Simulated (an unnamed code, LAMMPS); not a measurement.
**Glassy 54SiO2-18MgO-26ZnO-3NiO (mol %) (99 atoms), the geometry as built**

99 atoms (21 Si, 7 Mg, 10 Zn, 1 Ni, 60 O) placed at random at 2.94 g/cm³, melted at 4000 K for 10 ps at fixed volume with the Morse and Coulomb pair potential with partial charges (Pedone, Malavasi, Menziani, Cormack and Segre, J. Phys. Chem. B 110, 11780 (2006)). Quenched from 4000 K to 300 K at 10 K/ps and fixed volume, held 10 ps at zero pressure.

Geometry: the geometry as built. Computed with the unnamed code: Kohn-Sham DFT, PBE, PAW (set soft_2), plane waves; cutoff 420 eV, Γ point, fermi-dirac smearing of 0.05 eV, spin polarised, started with a moment on one atom, ending at 2.0 μB in the cell; density 3.09 g/cm³.

Cell vectors (Å):

```
10.931 0.000 0.000
0.000 10.931 0.000
0.000 0.000 10.931
```

Positions (Å):

```
1 Si 8.551 7.100 1.425
2 Si 3.455 2.059 1.774
3 Si 1.113 2.432 3.554
4 Si 9.228 1.298 3.264
5 Si 10.081 6.280 8.306
6 Si 5.480 0.224 0.321
7 Si 5.218 4.430 5.136
8 Si 9.326 6.695 5.324
9 Si 2.569 5.825 0.058
10 Si 0.329 9.085 4.928
11 Si 1.907 1.984 10.172
12 Si 4.632 5.017 2.059
13 Si 4.656 9.420 4.096
14 Si 8.958 8.979 9.813
15 Si 9.617 0.464 6.256
16 Si 2.844 7.376 5.843
17 Si 7.554 2.550 10.169
18 Si 2.045 7.572 8.633
19 Si 0.871 9.966 10.046
20 Si 3.497 3.854 8.545
21 Si 6.606 5.513 10.518
22 Mg 1.280 2.005 7.142
23 Mg 7.225 0.162 8.243
24 Mg 6.549 6.774 4.173
25 Mg 10.428 4.199 10.735
26 Mg 7.383 9.563 2.502
27 Mg 10.430 9.006 1.897
28 Mg 2.260 9.402 1.993
29 Zn 3.984 0.684 8.623
30 Zn 0.523 5.652 2.391
31 Zn 2.104 4.260 5.584
32 Zn 6.336 2.696 7.233
33 Zn 4.521 10.440 6.659
34 Zn 9.711 2.782 8.776
35 Zn 5.786 6.928 7.501
36 Zn 7.163 9.142 6.023
37 Zn 3.435 1.534 5.191
38 Zn 8.234 3.685 4.432
39 Ni 5.790 8.697 9.383
40 O 6.499 1.462 10.748
41 O 7.830 2.084 8.629
42 O 7.846 7.385 5.699
43 O 0.845 9.340 3.387
44 O 1.112 5.398 0.392
45 O 9.894 6.150 6.667
46 O 2.354 3.818 7.488
47 O 2.888 0.756 6.922
48 O 6.362 10.171 1.115
49 O 4.300 0.994 1.079
50 O 8.303 10.545 6.755
51 O 2.998 7.269 7.482
52 O 9.328 7.600 8.952
53 O 10.240 10.014 9.793
54 O 0.916 3.974 3.090
55 O 2.214 2.335 0.740
56 O 10.065 6.918 1.963
57 O 6.223 9.187 4.229
58 O 8.007 6.100 0.309
59 O 1.620 0.450 9.964
60 O 4.235 3.433 2.006
61 O 4.430 10.889 4.759
62 O 7.546 9.614 9.424
63 O 10.659 10.332 5.668
64 O 3.960 8.208 5.063
65 O 6.607 3.668 5.501
66 O 9.080 1.348 5.003
67 O 10.801 1.595 3.048
68 O 5.606 8.907 7.393
69 O 5.355 5.239 3.560
70 O 9.708 4.856 8.922
71 O 4.828 10.532 9.954
72 O 1.053 9.344 0.559
73 O 1.193 2.479 5.163
74 O 8.343 2.450 2.861
75 O 5.174 5.770 5.978
76 O 0.657 2.788 9.579
77 O 1.436 9.070 8.878
78 O 0.743 6.607 8.524
79 O 2.684 7.232 10.128
80 O 8.979 2.773 10.829
81 O 6.231 6.550 9.352
82 O 10.179 7.954 4.860
83 O 5.554 0.934 7.426
84 O 7.627 7.489 2.551
85 O 4.948 3.845 8.052
86 O 6.778 3.997 10.137
87 O 3.181 4.733 9.897
88 O 8.931 8.532 0.519
89 O 10.264 1.465 7.314
90 O 5.602 5.440 0.894
91 O 8.987 10.713 2.899
92 O 1.579 8.542 5.795
93 O 4.035 9.324 2.735
94 O 3.277 5.859 1.519
95 O 2.586 1.680 3.126
96 O 3.968 3.506 5.122
97 O 2.355 6.142 5.150
98 O 3.241 2.321 9.329
99 O 9.005 5.446 4.347
```

**Question.** What force acts on each atom, and what charge does it carry?

Columns: atom, q, fx, fy, fz (forces in eV/Å, q the Löwdin charge in e).

```
1 1.66 2.695 -0.475 -3.314
2 1.79 -2.562 2.668 0.409
3 1.68 -0.517 1.631 -0.469
4 1.69 1.627 -2.389 3.310
5 1.73 1.222 0.742 -1.045
6 1.70 2.780 1.731 0.333
7 1.64 0.745 1.008 0.069
8 1.70 -2.618 0.018 -0.392
9 1.72 1.301 -0.573 -2.782
10 1.75 3.304 -0.236 -0.770
11 1.70 -1.482 1.714 -0.270
12 1.78 -1.201 -0.864 -0.370
13 1.62 -1.049 0.269 3.193
14 1.72 1.404 -1.797 0.591
15 1.70 -1.423 -0.043 -1.297
16 1.71 -1.812 4.509 0.398
17 1.66 -1.802 0.492 1.505
18 1.78 -3.962 0.153 4.211
19 1.77 0.459 -0.139 -0.001
20 1.69 -0.282 -0.470 2.406
21 1.77 0.643 0.309 1.823
22 1.62 0.261 -0.237 -0.027
23 1.61 -0.537 0.835 -0.047
24 1.63 0.681 0.996 0.372
25 1.63 0.788 0.186 -0.269
26 1.63 0.144 0.185 1.026
27 1.63 0.169 0.743 0.398
28 1.66 1.166 0.090 1.530
29 1.47 -0.179 0.720 -0.186
30 1.48 -0.301 -0.672 -0.332
31 1.50 0.470 1.176 -0.164
32 1.49 -0.778 0.437 0.260
33 1.46 -0.274 -0.734 -0.884
34 1.50 0.645 -0.545 -1.059
35 1.47 -0.521 -1.510 -1.378
36 1.47 0.521 0.434 -0.155
37 1.48 0.028 0.593 0.026
38 1.49 0.373 -0.599 -0.972
39 1.14 0.167 0.810 0.666
40 -0.82 -0.038 -0.043 -0.102
41 -1.05 -0.335 -0.115 -1.412
42 -1.08 -1.066 -0.654 -0.442
43 -1.09 -0.312 -0.078 -0.967
44 -1.02 -3.742 -0.787 1.063
45 -0.81 1.092 -0.891 3.119
46 -1.03 -2.496 -0.187 -1.908
47 -1.24 -0.654 -0.078 0.482
48 -1.02 0.009 -1.128 0.411
49 -0.80 0.577 -1.838 0.321
50 -1.06 -0.043 -0.193 0.421
51 -0.81 3.497 -0.354 -2.105
52 -0.80 -0.732 0.660 0.215
53 -0.80 -3.036 0.567 -0.641
54 -1.00 0.579 0.248 -0.054
55 -0.81 -0.243 0.449 1.749
56 -1.02 1.358 -0.305 0.333
57 -1.05 2.318 -1.105 -0.241
58 -0.81 -0.211 -1.202 -0.651
59 -0.82 0.142 -1.492 -0.378
60 -0.79 0.791 0.761 0.479
61 -1.03 0.073 0.057 0.352
62 -0.94 -0.094 -0.237 -0.072
63 -0.81 0.420 0.959 0.567
64 -0.83 2.003 0.739 -0.195
65 -1.01 0.672 -0.761 -0.096
66 -0.86 -0.213 0.991 -0.809
67 -0.81 1.055 -0.821 -1.049
68 -1.12 0.314 -0.394 0.452
69 -0.86 -0.173 0.020 -0.928
70 -1.02 -0.144 -0.691 0.992
71 -0.96 -0.788 -2.326 -2.073
72 -1.09 -0.121 -0.413 1.911
73 -1.03 0.873 0.116 1.475
74 -0.95 -2.823 4.006 -0.737
75 -0.98 0.728 2.518 1.021
76 -1.02 -0.803 0.593 0.021
77 -0.80 1.671 -0.657 -1.787
78 -0.81 -0.201 -0.427 -0.238
79 -0.81 0.810 0.198 0.390
80 -1.00 1.473 0.339 0.080
81 -0.95 -0.656 1.408 -0.534
82 -0.82 -1.183 -1.226 -1.298
83 -1.30 1.476 -0.070 0.550
84 -1.03 -3.293 1.445 3.233
85 -0.96 2.368 0.134 -0.848
86 -0.80 0.235 -0.716 -0.704
87 -0.81 0.338 0.755 0.469
88 -0.90 -0.396 0.362 0.158
89 -1.03 1.122 0.686 1.175
90 -0.80 1.208 0.739 -0.773
91 -1.04 -0.569 -2.808 -1.542
92 -0.83 0.800 -0.543 0.659
93 -1.02 -2.447 -0.570 -4.711
94 -0.80 0.994 0.227 1.785
95 -0.83 -0.027 -0.198 0.311
96 -0.99 -1.585 -1.868 -0.474
97 -0.96 -1.565 -4.768 -1.984
98 -0.88 0.824 -0.129 -0.327
99 -0.99 -0.124 -0.073 -0.455
```

The quench rate of 10 K/ps is many orders above laboratory rates, so the cell is likely richer in defects and strain than a real sample. The force components of 1.3 eV/Å r.m.s. hold both thermal displacement and the mismatch between the potential that made the cell and DFT. The network of bonds at the start is that of the classical potential that made the cell, and needn't be the one that DFT or experiment would give. The run was spin polarised, started with a moment on one atom, ending at 2.0 μB in the cell; that starting order needn't be the real material's, and it bears on forces, charges and levels. Without a Hubbard term or exact exchange, open shells on Ni are likely too delocalised. Only the Γ point is sampled, in a cell whose shortest periodic width is 11 Å. The Löwdin charges lack the electrons that the projection spills, 0.072 e an atom on average.

The r.m.s. force component is 1.33 eV/Å; the longest force, 5.78 eV/Å, acts on Si18.

The run (unnamed code, SCF and DOS, PBE, spin-polarised, Mg7Zn10Si21NiO60, 99 atoms, k-mesh 1×1×1, cutoff 420 eV) took 9.3 min on 4 threads of Intel Xeon Platinum 8175M at 2.50GHz (Skylake/Cascade Lake), shared host.

[Logs are printed without paths, hosts, clocks, repeated set-up lines and the standing remarks that a program may print on its own settings, such as how far it seeks lower states.]

[Hosts, paths, dates, database ids (printed as entryN), source tags and the programs' standing remarks are cut or masked in the printed files.]
